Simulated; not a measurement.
# BaBi3 (Pm-3m): electron–phonon coupling and resistivity, part 2 of 3

Wanted: the electron–phonon coupling λ, α²F(ω) and the phonon-limited resistivity of BaBi3 (Pm-3m), on meshes from cheap to dear.

DFT PBEsol, scalar-relativistic, plane waves, PAW; PAW set soft_1.

So far. Step 2 (Relaxing cell and atoms): The largest force is now zero by symmetry and the largest stress component 0.031 GPa, small enough for phonons. The relaxed cell has a = 5.056 Å (conventional setting).

### 3. Coupling and resistivity: q 2×2×2, k 4×4×4, scattering 8×8×8

Phonons, couplings and the Boltzmann equation in one run.

File input.yaml:

```yaml
crystal:
  lattice:
    - [5.0555266525, 0.0, 0.0]
    - [0.0, 5.0555266525, 0.0]
    - [0.0, 0.0, 5.0555266525]
  atoms:
    - { symbol: Ba, position: [0.0, 0.0, 0.0] }
    - { symbol: Bi, position: [0.0, 0.5, 0.5] }
    - { symbol: Bi, position: [0.5, 0.0, 0.5] }
    - { symbol: Bi, position: [0.5, 0.5, 0.0] }
kpoints:
  mp_grid: { grid: [4, 4, 4] }
hamiltonian:
  xc: pbesol
  pseudopotentials: { kind: paw, paw: { folder: soft_1 }, xc_functional: pbe }
scf:
  occupations: { method: methfessel_paxton, width: 0.2 }
output:
  eigenvalues: true
phonons:
  method: dfpt
  qmesh: [2, 2, 2]
  temperatures: { t_max: 1000, t_step: 50 }
  qpath:
    path:
      - [[0.0, 0.0, 0.0], [0.0, 0.5, 0.0], [0.5, 0.5, 0.0], [0.0, 0.0, 0.0], [0.5, 0.5, 0.5], [0.0, 0.5, 0.0]]
      - [[0.5, 0.5, 0.5], [0.5, 0.5, 0.0]]
    npoints: 6
  electrical_resistivity:
    mesh: [8, 8, 8]
    temperatures: [20.0, 50.0, 80.0, 100.0, 150.0, 200.0, 273.0, 300.0, 400.0, 500.0, 600.0, 800.0]
  superconductivity: { mesh: [8, 8, 8] }
```

On the command line:

```sh
$ dft run input.yaml --threads 16 --pin off --max-ram 92160MiB --backend cuda --events-out ev --progress --plain --runs-dir out --max-vram 78GiB
```

Numbers of over 12 decimals in the logs are rounded to 6 here.

The program printed:

```text
[...]
Crystal: 4 atoms, lattice volume = 129.211 Å³
Basis set: ecut = 420 eV, 2517 PW (Γ), exchange–correlation on 72×72×72 points (8 copies of the dense FFT grid, shifted against one another)
Bands: 33, of which v1, the nominal top of the filled ones, is band 28 counted from 1 (27 counted from 0)
Symmetry: 48 space group operations
k-points: 10 of 64
[...]
SCF iter   1: F=—  HF=-42600.772178 eV  |F-HF|=—  |Δ(HF+E_count)|=         —  Δρ=3.61e-2  dr2=7.33e0  ethr=3.10e-3  ⟨swp⟩=9.2  Hψ=1684  notcnv=0
[...]
SCF iter   2: F=—  HF=-42598.650150 eV  |F-HF|=—  |Δ(HF+E_count)|=    2.12e0  S|Δr|=    0.00e0  Δρ=1.08e-2  dr2=5.50e-1  ethr=3.10e-3  ⟨swp⟩=4.4  Hψ=857  notcnv=0  defer=6
[...]
SCF iter  10: F=-42598.449009 eV  HF=-42598.449009 eV  |F-HF|=1.46e-11  |Δ(HF+E_count)|=  2.55e-10  S|Δr|=    0.00e0  Δρ=2.82e-8  dr2=1.26e-12  ethr=1.00e-12  ⟨swp⟩=9.6  Hψ=1871  notcnv=0
SCF 1 converged in 10 iterations: F = -42598.449009 eV  dr2 = 1.26e-12
[...]
phonons: the bands overlap, so this run is a metal and interpolates without the dipole-dipole term. If the crystal is really an insulator or semiconductor, its LO-TO splitting is missing
[...]
NSCF: frozen V_eff on 10 k-points
[...]
DFPT response loops at q = (0, 0, 0) (fractional): preconditioner auto → Kerker (q_TF=auto, 2.366 Å⁻¹) (partly filled bands, converged f_vac=0.000); β = 1.00, the filter's whole step (`scf.mixing.beta` (0.50) is not read by the response loops under this deck's `scf.mixing.preconditioner`; to damp them name `kerker` or `kerker_dos`, under which they read `scf.mixing.beta`, and type it under 1.00, their step now; both keys bind the ground state too); Anderson in place of MSR1; while a model of the screening serves, it and β = 1 on shorter waves in the place of filter and β
[...]
SCF iter   1: F=—  HF=-42600.772178 eV  |F-HF|=—  |Δ(HF+E_count)|=         —  Δρ=3.61e-2  dr2=7.33e0  ethr=3.10e-3  ⟨swp⟩=9.2  Hψ=1684  notcnv=0
[...]
SCF 2 converged in 10 iterations: F = -42598.449009 eV  dr2 = 1.28e-12
[...]
SCF converged after 10 iterations
[...]
mean free path at 50 K (of a tensor a third of its trace): 26.1 nm by what each carries, 22.3 by the Fermi surface alone
  Hall coefficient in a weak field at 50 K (a third of the trace): 2.535e-10 m³/C (how far it moves between the two finest meshes is not known); by each state's relaxation time: 2.408e-10 m³/C; by a constant relaxation time: 1.504e-10 m³/C
[...]
the resistivity times a path that all electrons share, by the Fermi surface of the deck's mesh alone (a third of the trace): 1.341e-15 Ω·m²
  not converged in the mesh (λ; λ_tr; the resistivity at 20 K by 25.46 %; the resistivity at 50 K by 27.13 %; the resistivity at 80 K by 30.18 %; the resistivity at 100 K by 31.72 %; the resistivity at 150 K by 34.16 %; the resistivity at 200 K by 35.39 %; the resistivity at 273 K by 36.20 %; the resistivity at 300 K by 36.33 %; the resistivity at 400 K by 36.37 %; the resistivity at 500 K by 36.05 %; the resistivity [...]
  vibrations of 8 cells: unjudged by the run; compare a larger repeat
  the changes of the potential over all sites missed a rigid shift's by 0.00 % (the site terms' by 0.00 %)
  at the force constants' own smearing the fine mesh and the k-points of their solves give squared frequencies that differ by 44.5 % of the larger at the most, at (0, -0.5, -0.5)
--- Superconductivity: potentials and phonons of a 2×2×2 supercell ---
           mesh         λ    ħω_log (meV)  μ* declared at (meV)
          8×8×8    1.1688           4.564                5.724
          4×4×4    1.0490           4.597                5.898
  λ by the species' shares of the modes' patterns: Ba 0.1383, Bi 1.0305
  with the Fermi level up to 14.1 meV (the hardest mode) off, states and modes as they are: density of states 1.0429 to 1.0595 /eV of one spin and cell, λ 1.1659 to 1.1797
  transition temperature on the deck's mesh (K), isotropic and anisotropic, restricted to the Fermi surface (FSR) and over the full bandwidth (FBW), and the last with the density of states resolved in a narrower window:
        μ*   McMillan   Allen–Dynes      iso. FSR      iso. FBW    aniso. FSR    aniso. FBW  narrow window
      0.08      4.949         5.428         5.203         5.207         5.317         5.318          5.320
      0.10      4.588         4.989         4.729         4.731         4.850         4.850          4.851
      0.12      4.230         4.567         4.274         4.276         4.403         4.403          4.404
      0.13      4.053         4.362         4.055         4.057         4.187         4.187          4.188
      0.14      3.877         4.160         3.841         3.843         3.977         3.977          3.978
      0.16      3.529         3.766         3.430         3.432         3.573         3.573          3.573
      0.20      2.856         3.021         2.674         2.677         2.831         2.833          2.832
  isotope coefficients −∂ln Tc/∂ln M under μ* = 0.13, the force constants as they are, of the isotropic transitions restricted to the Fermi surface and over the full bandwidth: Ba 0.026 and 0.026, Bi 0.428 and 0.429
  gaps at the Fermi level over the full bandwidth under μ* = 0.1, 1.212 K: 0.600 to 1.071 meV
[...]
not converged in the mesh (λ, the transition temperature): between neighbouring meshes, the two finest first, λ moves by 10.24 % and the anisotropic transition temperature over the full bandwidth at μ* = 0.13 by 14.04 %; converged means that the two finest part by at most 2.00 % and 5.00 %
  vibrations of 8 cells: unjudged by the run; compare a larger repeat
[...]
```

It took 24 s on 1 × NVIDIA GB200 with 16 threads of Arm Neoverse V2, shared host; peak memory 4.4 GiB; 2.6 min of CPU time.

Reading the cycles: dr2 is the Hartree energy of the density residual (eV), the measure of convergence; HF is the Harris–Foulkes estimate of the energy, which meets the free energy F at convergence.

This step gave:

```
zero-point energy                                                              : 0.04811 eV/cell
share of imaginary modes in the plain interpolation between solved wavevectors : 0
highest frequency, solved or plainly interpolated                              : 113.4 cm⁻¹
Debye temperature (second moment)                                              : 131 K
resistivity at 300 K                                                           : 41.58 μΩ cm
coupling constant λ                                                            : 1.169
density of states at the Fermi level                                           : 1.046 states/eV a spin and cell
log mean phonon energy ħω_log                                                  : 4.564 meV
transport coupling constant λ_tr                                               : 1.298, 1.298, 1.298 (xx, yy, zz)
Drude plasma energy                                                            : 6.068, 6.068, 6.068 eV (xx, yy, zz)
resistivity times mean free path                                               : 13.41, 13.41, 13.41 × 10⁻¹⁶ Ω m² (xx, yy, zz)
second-moment phonon energy ħω₂                                                : 5.724 meV
```

Some points of the scattering mesh along the symmetry lines, up to three branches each (those of largest λ), at most 39 rows; the frequencies are those of the scattering step, which can differ from the solved and plainly interpolated ones; single rows converge slowly. Mode couplings:

| q1 | q2 | q3 | branch | ħω (meV) | λ_q | half width (meV) |
| --- | --- | --- | --- | --- | --- | --- |
| 0.125 | 0.5 | 0 | 1 | 3.32 | 0.401 | 0.0146 |
| 0.125 | 0.5 | 0 | 2 | 3.57 | 0.151 | 0.00632 |
| 0.125 | 0.5 | 0 | 4 | 5.51 | 0.0919 | 0.00918 |
| 0.25 | 0.25 | 0 | 1 | 2.63 | 0.358 | 0.00814 |
| 0.25 | 0.25 | 0 | 2 | 3.68 | 0.151 | 0.00672 |
| 0.25 | 0.25 | 0 | 4 | 5.1 | 0.221 | 0.0189 |
| 0.375 | 0.375 | 0.375 | 1 | 3.26 | 0.244 | 0.00855 |
| 0.375 | 0.375 | 0.375 | 2 | 3.26 | 0.244 | 0.00855 |
| 0.375 | 0.375 | 0.375 | 3 | 3.97 | 0.189 | 0.00982 |
| 0 | 0.5 | 0 | 1 | 3.46 | 0.269 | 0.0106 |
| 0 | 0.5 | 0 | 2 | 3.46 | 0.269 | 0.0106 |
| 0 | 0.5 | 0 | 3 | 5.36 | 0.102 | 0.00968 |
| 0.5 | 0.5 | 0 | 1 | 1.5 | 2.56 | 0.019 |
| 0.5 | 0.5 | 0 | 2 | 4.78 | 0.14 | 0.0105 |
| 0.5 | 0.5 | 0 | 9 | 8.29 | 0.122 | 0.0276 |

The run reports squared frequencies that differ by up to 44 % between the solve mesh and the fine mesh. By its own test the run is not converged in the mesh. λ = 1.17 and 41.6 μΩ cm at 300 K. The run's own test puts 36 % between its two finest meshes on the component of the resistivity at 300 K that moves most, so it is not converged. By the run's own test λ moves by 10 % between its two finest scattering meshes.

### 4. Electron–phonon run: q 2×2×2, k 6×6×6, scattering 8×8×8

The next rung changes the k mesh of the density and its response.

Edit input.yaml of step 3 so:

```diff
@@ -11,3 +11,3 @@
 kpoints:
-  mp_grid: { grid: [4, 4, 4] }
+  mp_grid: { grid: [6, 6, 6] }
 hamiltonian:
```

The mesh is denser.

The program printed:

```text
[...]
Crystal: 4 atoms, lattice volume = 129.211 Å³
Basis set: ecut = 420 eV, 2517 PW (Γ), exchange–correlation on 72×72×72 points (8 copies of the dense FFT grid, shifted against one another)
Bands: 33, of which v1, the nominal top of the filled ones, is band 28 counted from 1 (27 counted from 0)
Symmetry: 48 space group operations
k-points: 20 of 216
[...]
0.12      3.974         4.466         4.538         4.547         4.651         4.656          4.656
      0.13      3.844         4.297         4.324         4.332         4.440         4.445          4.445
      0.14      3.714         4.132         4.114         4.122         4.235         4.239          4.239
      0.16      3.454         3.811         3.711         3.718         3.840         3.844          3.843
      0.20      2.943         3.201         2.968         2.975         3.114         3.118          3.117
[...]
vibrations of 8 cells: unjudged by the run; compare a larger repeat
[...]
[key lines of the parts left out:]
SCF converged after 11 iterations
```

The job ended after 23 s (1 × NVIDIA GB200 with 16 threads; peak memory 4.5 GiB; 2.6 min of CPU time).

Numbers from this step:

- zero-point energy: 0.04738 eV/cell
- highest frequency, solved or plainly interpolated: 115 cm⁻¹
- Debye temperature (second moment): 129 K
- resistivity at 300 K: 47.77 μΩ cm
- coupling constant λ: 1.432
- log mean phonon energy ħω_log: 3.349 meV
- transport coupling constant λ_tr: 1.559, 1.559, 1.559 (xx, yy, zz)
- Drude plasma energy: 6.064, 6.064, 6.064 eV (xx, yy, zz)
- resistivity times mean free path: 13.42, 13.42, 13.42 × 10⁻¹⁶ Ω m² (xx, yy, zz)
- second-moment phonon energy ħω₂: 5.19 meV

The run reports squared frequencies that differ by up to 75 % between the solve mesh and the fine mesh. By its own test the run is not converged in the mesh. λ = 1.43 and 47.8 μΩ cm at 300 K, against 1.17 and 41.6 in the run with q 2×2×2, k 4×4×4, scattering 8×8×8 (+22.5 % and +14.9 %). N(E_F) moves by +0.0 % and the coupling-weighted phonon energy by -9.3 %; λ goes as N/ω², which would give +21.6 % if the matrix elements stayed. The run's own test puts 59 % between its two finest meshes on the component of the resistivity at 300 K that moves most, more than that change; on the next coarser mesh the mean ρ changes by +33.9 % between the two runs, against +14.9 % on the finest.

### 5. Coupling and resistivity: q 3×3×3, k 6×6×6, scattering 12×12×12

The next rung changes the q mesh, which sets the reach of the force constants and couplings; the scattering mesh, which samples the Fermi surface.

Edit input.yaml of step 4 so:

```diff
@@ -21,3 +21,3 @@
   method: dfpt
-  qmesh: [2, 2, 2]
+  qmesh: [3, 3, 3]
   temperatures: { t_max: 1000, t_step: 50 }
@@ -29,4 +29,4 @@
   electrical_resistivity:
-    mesh: [8, 8, 8]
+    mesh: [12, 12, 12]
     temperatures: [20.0, 50.0, 80.0, 100.0, 150.0, 200.0, 273.0, 300.0, 400.0, 500.0, 600.0, 800.0]
-  superconductivity: { mesh: [8, 8, 8] }
+  superconductivity: { mesh: [12, 12, 12] }
```

The program printed:

```text
[...]
Crystal: 4 atoms, lattice volume = 129.211 Å³
Basis set: ecut = 420 eV, 2517 PW (Γ), exchange–correlation on 72×72×72 points (8 copies of the dense FFT grid, shifted against one another)
Bands: 33, of which v1, the nominal top of the filled ones, is band 28 counted from 1 (27 counted from 0)
Symmetry: 48 space group operations
k-points: 20 of 216
[...]
0.12      3.729         4.018         3.726         3.726         3.831         3.830          3.832
      0.13      3.565         3.829         3.525         3.525         3.634         3.633          3.634
      0.14      3.403         3.644         3.329         3.329         3.442         3.441          3.442
      0.16      3.082         3.283         2.953         2.955         3.074         3.074          3.074
      0.20      2.465         2.602         2.271         2.274         2.405         2.408          2.406
[...]
vibrations of 27 cells: unjudged by the run; compare a larger repeat
[...]
[key lines of the parts left out:]
SCF converged after 11 iterations
```

The job ended after 43 s (1 × NVIDIA GB200 with 16 threads; peak memory 6.3 GiB).

Numbers from this step:

```yaml
zero_point_energy: 0.04798 eV/cell
highest_frequency_solved_or_plainly_interpolated: 114.7 cm⁻¹
debye_temperature_second_moment: 130 K
resistivity_at_300_k: 44.8 μΩ cm
coupling_constant_lambda: 1.126
density_of_states_at_the_fermi_level: 0.9547 states/eV a spin and cell
log_mean_phonon_energy_omega_log: 4.241 meV
transport_coupling_constant_lambda_tr: 1.259, 1.259, 1.259 (xx, yy, zz)
drude_plasma_energy: 5.768, 5.768, 5.768 eV (xx, yy, zz)
resistivity_times_mean_free_path: 14.6, 14.6, 14.6 × 10⁻¹⁶ Ω m² (xx, yy, zz)
second_moment_phonon_energy_omega: 5.532 meV
```

The Eliashberg function α²F has structure finer than the step of the table below, so its rows give means over 0.5 meV, whole bins alone (the curve runs from 0.055 to 14.1 meV). Peaks (meV: height): α²F 2.60: 0.608, 3.37: 0.838, 5.25: 0.680, 6.47: 0.277, 8.24: 1.03, 11.66: 0.213, 13.65: 0.311; α²F tr 2.60: 0.670, 3.37: 0.932, 5.25: 0.848, 6.47: 0.353, 8.24: 0.919, 11.55: 0.188, 13.65: 0.292.

Table of Eliashberg function α²F by phonon energy; means over each step:

| phonon energy (meV) | α²F | α²F tr |
| --- | --- | --- |
| 0.5 | 4.3e-5 | 0 |
| 1.0 | 0.00116 | 6.7e-4 |
| 1.5 | 0.0150 | 0.0145 |
| 2.0 | 0.0864 | 0.0931 |
| 2.5 | 0.478 | 0.537 |
| 3.0 | 0.434 | 0.474 |
| 3.5 | 0.539 | 0.629 |
| 4.0 | 0.199 | 0.256 |
| 4.5 | 0.352 | 0.446 |
| 5.0 | 0.537 | 0.653 |
| 5.5 | 0.344 | 0.413 |
| 6.0 | 0.151 | 0.169 |
| 6.5 | 0.228 | 0.290 |
| 7.0 | 0.190 | 0.221 |
| 7.5 | 0.108 | 0.112 |
| 8.0 | 0.378 | 0.346 |
| 8.5 | 0.570 | 0.490 |
| 9.0 | 0.0202 | 0.0208 |
| 9.5 | 0 | 0 |
| 10.0 | 0 | 0 |
| 10.5 | 5.4e-4 | 6.8e-4 |
| 11.0 | 0.0329 | 0.0311 |
| 11.5 | 0.159 | 0.141 |
| 12.0 | 0.0991 | 0.0812 |
| 12.5 | 0.109 | 0.0902 |
| 13.0 | 0.134 | 0.119 |
| 13.5 | 0.219 | 0.206 |

The run reports squared frequencies that differ by up to 37 % between the solve mesh and the fine mesh. By its own test the run is not converged in the mesh. λ = 1.13 and 44.8 μΩ cm at 300 K, against 1.43 and 47.8 in the run with q 2×2×2, k 6×6×6, scattering 8×8×8 (-21.4 % and -6.2 %). N(E_F) moves by -8.7 % and the coupling-weighted phonon energy by +6.6 %; λ goes as N/ω², which would give -19.7 % if the matrix elements stayed. The run's own test puts 24 % between its two finest meshes on the component of the resistivity at 300 K that moves most, more than that change. By the run's own test λ moves by 18 % between its two finest scattering meshes.

(Continued in part 3 of 3.)

[Logs are printed without paths, hosts, clocks, repeated set-up lines and the standing remarks that a program may print on its own settings, such as how far it seeks lower states.]

[Hosts, paths, dates, database ids (printed as entryN), source tags and the programs' standing remarks are cut or masked in the printed files.]
